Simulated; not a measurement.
# H_i (bond centre, by S) (+1) in a 54-atom cell of ZnS (F-43m), part 2 of 2

Wanted: the geometry of H_i (bond centre, by S) at charge +1 in ZnS (F-43m), and the states that it brings. We take a cell of 54 host atoms with 1 H put in.

Plane-wave PAW DFT, r2SCAN; relaxation and single points of a defect supercell at fixed charge in a uniform background.

So far: The starting structure; Geometry, r2SCAN.

**3. Single point on the relaxed structure**

Level of this step: plane-wave PAW DFT, r2SCAN; single point of a charged defect supercell on the structure relaxed with r2SCAN; PAW set soft_1.

Defect states can disperse in a cell of this size, so the energy is taken again at a 2×2×2 shifted mesh, on the relaxed structure. This run also reports how far each state near the gap is spread.

The sampling is now a 2×2×2 shifted mesh.

qp1.point/input.yaml reads:

```yaml
crystal:
  checkpoint: "../qp1.relax.run"
  host: checkpoint
total_charge: 1
basis:
  ecutwfc: 500
  xc_grid: 2
hamiltonian:
  xc: r2scan
  pseudopotentials: { kind: paw, paw: { folder: soft_1 } }
kpoints:
  mp_grid: { grid: [2, 2, 2], shift: [0.5, 0.5, 0.5] }
scf:
  occupations: { method: fermi_dirac, width: 0.01 }
  max_iter: 100
output:
  forces: true
  eigenvalues: true
  charged_corrections:
    epsilon: 6.09
    static_epsilon: 9.21
    defect_position: [0.291667, 0.625, 0.625]
  eigenstates: { localisation: true }
  populations: true
  band_densities: [{ bands: [v1, v1] }, { bands: [c1, c1] }]
  write_density: true
  write_potential: true
  volumetric_format: npy
checkpoint:
  read: "../qp1.relax.run"
  write: "../qp1.point.run"
  compress: false
  write_wavefunctions: false
  write_every: 100000
```

Started as:

```bash
$ dft run input.yaml --threads 4 --pin off --max-ram 15073MiB --backend cpu --events-out ev --progress --plain --runs-dir out
```

Numbers of over 12 decimals in the logs are rounded to 6 here.

Log:

```text
[...]
crystal.checkpoint: the structure is that of <dir>, a `relax` run, at its step 9: its result, under r2scan at a charge of 1 e; 55 atoms read, 0 with a starting moment; crystal.structure_sha256 for this input is
[...]
Crystal: 55 atoms, lattice volume = 1057.178 Å³
Basis set: ecut = 500 eV, 26813 PW (Γ), exchange–correlation on 180×180×180 points (8 copies of the dense FFT grid, shifted against one another)
Bands: 298, of which v1, the nominal top of the filled ones, is band 243 counted from 1 (242 counted from 0)
Symmetry: 1 space group operations
[...]
k-points: 4 of 8 (time reversal used)
[...]
SCF iter   8: F=-114324.774399 eV  HF=-114324.774399 eV  |F-HF|=2.96e-8  |Δ(HF+E_count)|=   6.47e-8  Δρ=2.42e-6  dr2=3.55e-8  dr2_τ=7.30e-10  ethr=2.06e-11  ⟨swp⟩=21.2  Hψ=13897  notcnv=0
SCF 1 converged in 8 iterations: F = -114324.774399 eV  dr2 = 3.55e-8
[...]
SCF converged after 8 iterations
Free energy (F): -114324.774399 eV
[...]
Internal energy: -114324.774399 eV  (E = F + TS)
E sigma→0 (E₀):  -114324.774399 eV
Fermi energy:    7.111558 eV
[...]
--- Forces (eV/Å), atoms counted from 1 ---
  atom   1  Zn     0.02479180     0.02870814     0.02789706
  atom   2  S     -0.02046502    -0.02438342    -0.02524916
  [... 7 atoms left out ...]
  atom  10  S      0.00347591     0.00598734     0.00589208
  [... 1 atom left out ...]
  atom  12  S     -0.01860401    -0.01774295    -0.06336498
  [... 3 atoms left out ...]
  atom  16  S     -0.01763630    -0.06353512    -0.01849325
  atom  17  Zn     0.01622384     0.02727871     0.02838799
  [... 10 atoms left out ...]
  atom  28  S     -0.06471459    -0.01793402    -0.01874036
  atom  29  Zn     0.02909398     0.01431409     0.02862479
  [... 3 atoms left out ...]
  atom  33  Zn     0.02967764     0.03064798     0.01915103
  [... 1 atom left out ...]
  atom  35  Zn     0.01161521     0.00923914     0.01178419
  [... 16 atoms left out ...]
  atom  52  S     -0.03116770    -0.03806154    -0.02114684
  [... 2 atoms left out ...]
  atom  55  H      0.01214593     0.01219433     0.01070903
  max |Σ_I F_I| component: 9.46e-4 eV/Å
--- Charged-cell corrections in eV (Makov–Payne, q = +1.000 e, ε = 6.090 of the electrons, 9.210 with the ions) ---
[...]
E_corr1          = +0.335193  (monopole, q²α_M/2εL)
  F Makov-Payne    = n/a  (the rows are of the electrons' constant alone; dft place-levels tells what screens the charge)
[...]
--- Band table (eV) ---
[...]
[... further k-points left out ...]
--- Löwdin populations: 55 sites ---
  site symbol       q [e]
     0     Zn     10.6706
     1      S      7.1254
  [... 7 atoms left out ...]
     9      S      6.6043
  [... 1 atom left out ...]
    11      S      7.1110
  [... 3 atoms left out ...]
    15      S      7.1109
    16     Zn     10.6711
  [... 10 atoms left out ...]
    27      S      7.1109
    28     Zn     10.6711
  [... 3 atoms left out ...]
    32     Zn     10.6712
  [... 1 atom left out ...]
    34     Zn     10.7008
  [... 16 atoms left out ...]
    51      S      7.1209
  [... 2 atoms left out ...]
    54      H      0.9471
  spilling = 0.010491 (of n_electrons = 486.000000)
--- Band densities, each state counted as filled ---
  window                                       electrons  max residual (eV)  cut levels
  bands: [v1, v1]                               2.000000             2.0e-9           1
  bands: [c1, c1]                               2.000000             1.6e-4           0
```

Elapsed: 3.4 min, on 4 threads of Arm Neoverse V1, shared host; peak memory 7.1 GiB; 13 min of CPU time.

In the SCF lines HF is the Harris–Foulkes energy and dr2 the Hartree energy of the density residual, in eV; the loop may stop once dr2 is under the threshold and the program's other checks hold. Hψ counts applications of the Hamiltonian.

Under r2SCAN at a 2×2×2 shifted mesh the largest force component on this structure is 0.06 eV/Å.

From eigenstates.tsv, first k-point; energies on the run's zero. The participation number counts the atoms that a state is spread over, of 55; bands count from 0.

```csv
spin,band,energy (eV),occupation,participation,largest share on,share
both,237,4.921,2.00,37.4,S26,0.04
both,238,5.041,2.00,38.7,S38,0.05
both,239,5.123,2.00,42.2,S32,0.04
both,240,5.123,2.00,42.2,S24,0.04
both,241,5.539,2.00,40.4,S42,0.04
both,242,5.539,2.00,40.5,S50,0.04
both,243,8.677,0.00,43.9,Zn35,0.07
both,244,8.973,0.00,10.4,S10,0.19
both,245,9.255,0.00,24.4,Zn35,0.15
both,246,9.551,0.00,41.0,Zn43,0.04
both,247,9.727,0.00,38.1,Zn9,0.07
```

Under r2SCAN at the first k-point of a 2×2×2 shifted mesh, the highest filled state is spread over 40 of 55 atoms, and the lowest empty one, 3.14 eV above it, is spread over 44 of 55 atoms.

Valence electrons by atom (Löwdin), nearest atoms first, with the excess over far atoms of the same element, which can also hold differences between inequivalent host sites (the log counts sites from 0):

```csv
atom,distance from the centre (Å),electrons,excess
H55,0.19,0.947,-
S10,1.53,6.604,-0.522
Zn35,1.88,10.701,0.029
S16,2.98,7.111,-0.015
S12,2.98,7.111,-0.015
S28,2.98,7.111,-0.015
Zn17,3.10,10.671,-0.001
Zn29,3.10,10.671,-0.001
```

Smooth density of the highest filled band in the ac plane at fractional y = 0.625, through the centre, with atoms of S and Zn and H within 0.45 Å of it.

Ten steps, logarithmic in the rise over the least value, from '0' (-0.01 × 1e-2 Å⁻³) to '9' (1.73 × 1e-2 Å⁻³), each cell a mean:
```
45347887310443589862025436887510
11246898521113579985321135899743
42124788764211358999753124689986
64212457776421135799975312368998
64211134555431112467775311135677
43211112233332111234443211112344
42111111111354222112364123321136
74123321111123345421288535554226
43135553111112466641025436776311
11135775211112357765311235788643
42124677643111246898752124689987
64212467764211124789974212468998
64211235664311112467765311135787
43211112333211111134443211112445
63233321113212333211353223321225
97346654215753566531388435654216
56357886313763578752046446887410
11247998522122579985321236899742
42135799875312357999752124689986
64212468887531135789874212468998
64211235676531112467765311235677
43211112344321111133443211112344
63223321126622343211464123321125
97345653116963566531388535654216
```
Columns run along a (11.4 Å), rows up along c (11.4 Å). Atoms in or near the plane, at fractional coordinates: S at (0.25, 0.25), S at (0.25, 0.92), Zn at (0.00, 0.00), Zn at (0.00, 0.33), Zn at (0.98, 0.67), S at (0.58, 0.25), S at (0.59, 0.58), S at (0.58, 0.92), Zn at (0.33, 0.00), Zn at (0.34, 0.32), S at (0.92, 0.25), S at (0.92, 0.58), S at (0.92, 0.92), Zn at (0.67, 0.00) and more.

Smooth density of the lowest empty band in the ac plane at fractional y = 0.625, through the centre, with atoms of S and Zn and H within 0.45 Å of it.

Ten steps, logarithmic in the rise over the least value, from '0' (0.00 Å⁻³) to '9' (0.20 Å⁻³), each cell a mean:
```
00110134421100001110000000001000
00111233320000001211000000011110
00001244443221100121100000001111
00000023444333211011100000000011
00000122321233332100000000000000
00000245665323433200001000000000
00000146787642333210001110000000
10023226899875223310122221000001
10014654899986414431122221222211
11212687589876523543333322233321
12333368854565422443444321133221
11234545774123310332233321012221
01234443244200100011012221100000
00122333212110000001111111100000
00111222210000000001101111000000
00000011111100000000000110000000
00000111111100001110000000001000
00000122221000000111000000011210
00000123331000000111100000012110
00000013331000000000000000001110
00111111221000000000000000000000
11112222222110000000000000000000
11112333322211000000000000000000
10111344322201000000000000000000
```
Columns run along a (11.4 Å), rows up along c (11.4 Å). Atoms in or near the plane, at fractional coordinates: S at (0.25, 0.25), S at (0.25, 0.92), Zn at (0.00, 0.00), Zn at (0.00, 0.33), Zn at (0.98, 0.67), S at (0.58, 0.25), S at (0.59, 0.58), S at (0.58, 0.92), Zn at (0.33, 0.00), Zn at (0.34, 0.32), S at (0.92, 0.25), S at (0.92, 0.58), S at (0.92, 0.92), Zn at (0.67, 0.00) and more.

Electrostatic potential energy in the ac plane at fractional y = 0.625, through the centre, with atoms of S and Zn and H within 0.45 Å of it. With pseudopotentials it is smooth inside the atoms' cores, unlike the true potential.

Ten even steps from '_' (-41 eV) to '@' (10 eV), each cell a mean:
```
::..--##%%**==++##%%++::..==%%%%**++**####--..::**%%##++++**%%**
%%####%%%%**....::**%%%%####%%%%==....--##%%####%%%%##--..::++%%
@@@@@@@@@@%%==....--##@@@@@@@@@@##::....==%%@@@@@@@@%%++....::**
@@@@@@@@@@@@%%**==++##@@@@@@@@@@@@##++--++%%@@@@@@@@@@@@**====**
@@@@@@@@@@@@@@@@%%%%%%%%@@@@@@@@@@@@%%%%%%%%@@@@@@@@@@@@@@%%%%%%
##@@@@@@@@@@@@@@@@%%**==++##@@@@@@@@@@%%****%%@@@@@@@@@@@@%%****
::++%%@@@@@@@@@@@@%%**--..==##@@@@@@@@**::..::**@@@@@@@@@@##--__
__..**@@@@@@@@@@%%%%%%**----**%%%%@@@@##--____..**@@@@@@@@%%==__
::::++%%%%%%####++==##%%%%##%%%%**++**####==..::++%%%%**++####++
%%##%%%%%%++--==++--**@@@@@@@@%%++....--##%%######%%##--..::++%%
@@@@@@@@%%++....--**%%@@@@@@@@@@##--....==%%@@@@@@@@%%++..__::**
@@@@@@@@@@%%++----**%%@@@@@@@@@@@@##++--++%%@@@@@@@@@@%%**====**
@@@@@@@@@@@@@@%%##%%%%@@@@@@@@@@@@@@@@%%%%%%@@@@@@@@@@@@@@%%%%%%
##@@@@@@@@@@@@@@%%%%%%%%@@@@@@@@@@@@@@%%####%%@@@@@@@@@@@@%%##**
..==%%@@@@@@@@@@%%++--==##@@@@@@@@@@@@**::..--##@@@@@@@@@@%%==..
____==%%@@@@@@@@%%++____..**@@@@@@@@@@##--____::##@@@@@@@@%%**..
::..--##%%##++**####--____--##%%**++**%%##--..::**%%%%**++##%%++
%%**##%%%%**....--**%%**++**%%%%==....--##%%##**%%%%##--..::++%%
@@@@@@@@@@%%--....--%%@@@@@@@@@@##::__..==%%@@@@@@@@%%++..__::**
@@@@@@@@@@@@%%++--++##@@@@@@@@@@@@##++--++%%@@@@@@@@@@@@**====**
@@@@@@@@@@@@@@@@%%%%%%@@@@@@@@@@@@@@%%%%%%%%@@@@@@@@@@@@@@%%%%%%
##@@@@@@@@@@@@@@%%****##@@@@@@@@@@@@@@%%**##%%@@@@@@@@@@@@%%##**
..==%%@@@@@@@@@@##--__..++%%@@@@@@@@@@**::__::**@@@@@@@@@@%%==..
____==%%@@@@@@@@%%++______++%%@@@@@@@@##::____::##@@@@@@@@%%**..
```
Columns run along a (11.4 Å; values clipped at the 3rd and 97th percentile), rows up along c (11.4 Å). Atoms in or near the plane, at fractional coordinates: S at (0.25, 0.25), S at (0.25, 0.92), Zn at (0.00, 0.00), Zn at (0.00, 0.33), Zn at (0.98, 0.67), S at (0.58, 0.25), S at (0.59, 0.58), S at (0.58, 0.92), Zn at (0.33, 0.00), Zn at (0.34, 0.32), S at (0.92, 0.25), S at (0.92, 0.58), S at (0.92, 0.92), Zn at (0.67, 0.00) and more.

**4. Results**

| Property | Result |
| --- | --- |
| charge | +1 |
| total moment | none, the run has no spin polarisation |
| energy gained in the first finished relaxation of this state as set up | 4.92 eV, from the start as set up |
| largest displacement from the places given at the start | 0.72 Å |
| neighbours of H55 | S 1.34, Zn 2.07, Zn 2.97, Zn 2.98, Zn 2.98, S 3.10, S 3.11, S 3.12 Å |
| correction by place-levels, image charge and alignment (r2SCAN) | 0.23 eV |
| highest filled state at the first k-point | spread over 40 of 55 atoms |
| lowest empty state at the first k-point | 3.14 eV above it, spread over 44 of 55 atoms |

**Reading.** At charge +1 the cell relaxes by 4.92 eV from its start (a figure that depends in part on that start) in its first finished relaxation; after the last one (r2SCAN) atoms stand up to 0.72 Å from the places given at the start; at the first k-point the highest filled state is spread over 40 of 55 atoms and the lowest empty one lies 3.14 eV above it. place-levels (r2SCAN) holds charge +1 at 0 μB, and puts (+1/0) at 2.44 eV above the valence top, with a gap of 2.70 eV. The energy fell by 4.917 eV from the randomly displaced start; against the sites as typed, Zn35 ends farthest off, by 0.72 Å, once the mean shift is taken out. Against a neutral run at the same places, place-levels reads the difference in charge as narrow (1.20 Å where it is widest against the cell, wide from 1.62 Å); the carrier so read can be that of either run. Keep in mind: r2SCAN makes the gap too small and tends to spread out bound carriers.

[Logs are printed without paths, hosts, clocks, repeated set-up lines and the standing remarks that a program may print on its own settings, such as how far it seeks lower states.]

[Hosts, paths, dates, database ids (printed as entryN), source tags and the programs' standing remarks are cut or masked in the printed files.]

[A defect's name tells the site on which it was built; relaxed atoms can leave that site.]

[For some hosts the program warned that the k-mesh of the response run may be too coarse for force constants and the static dielectric constant; such warnings are not shown here.]
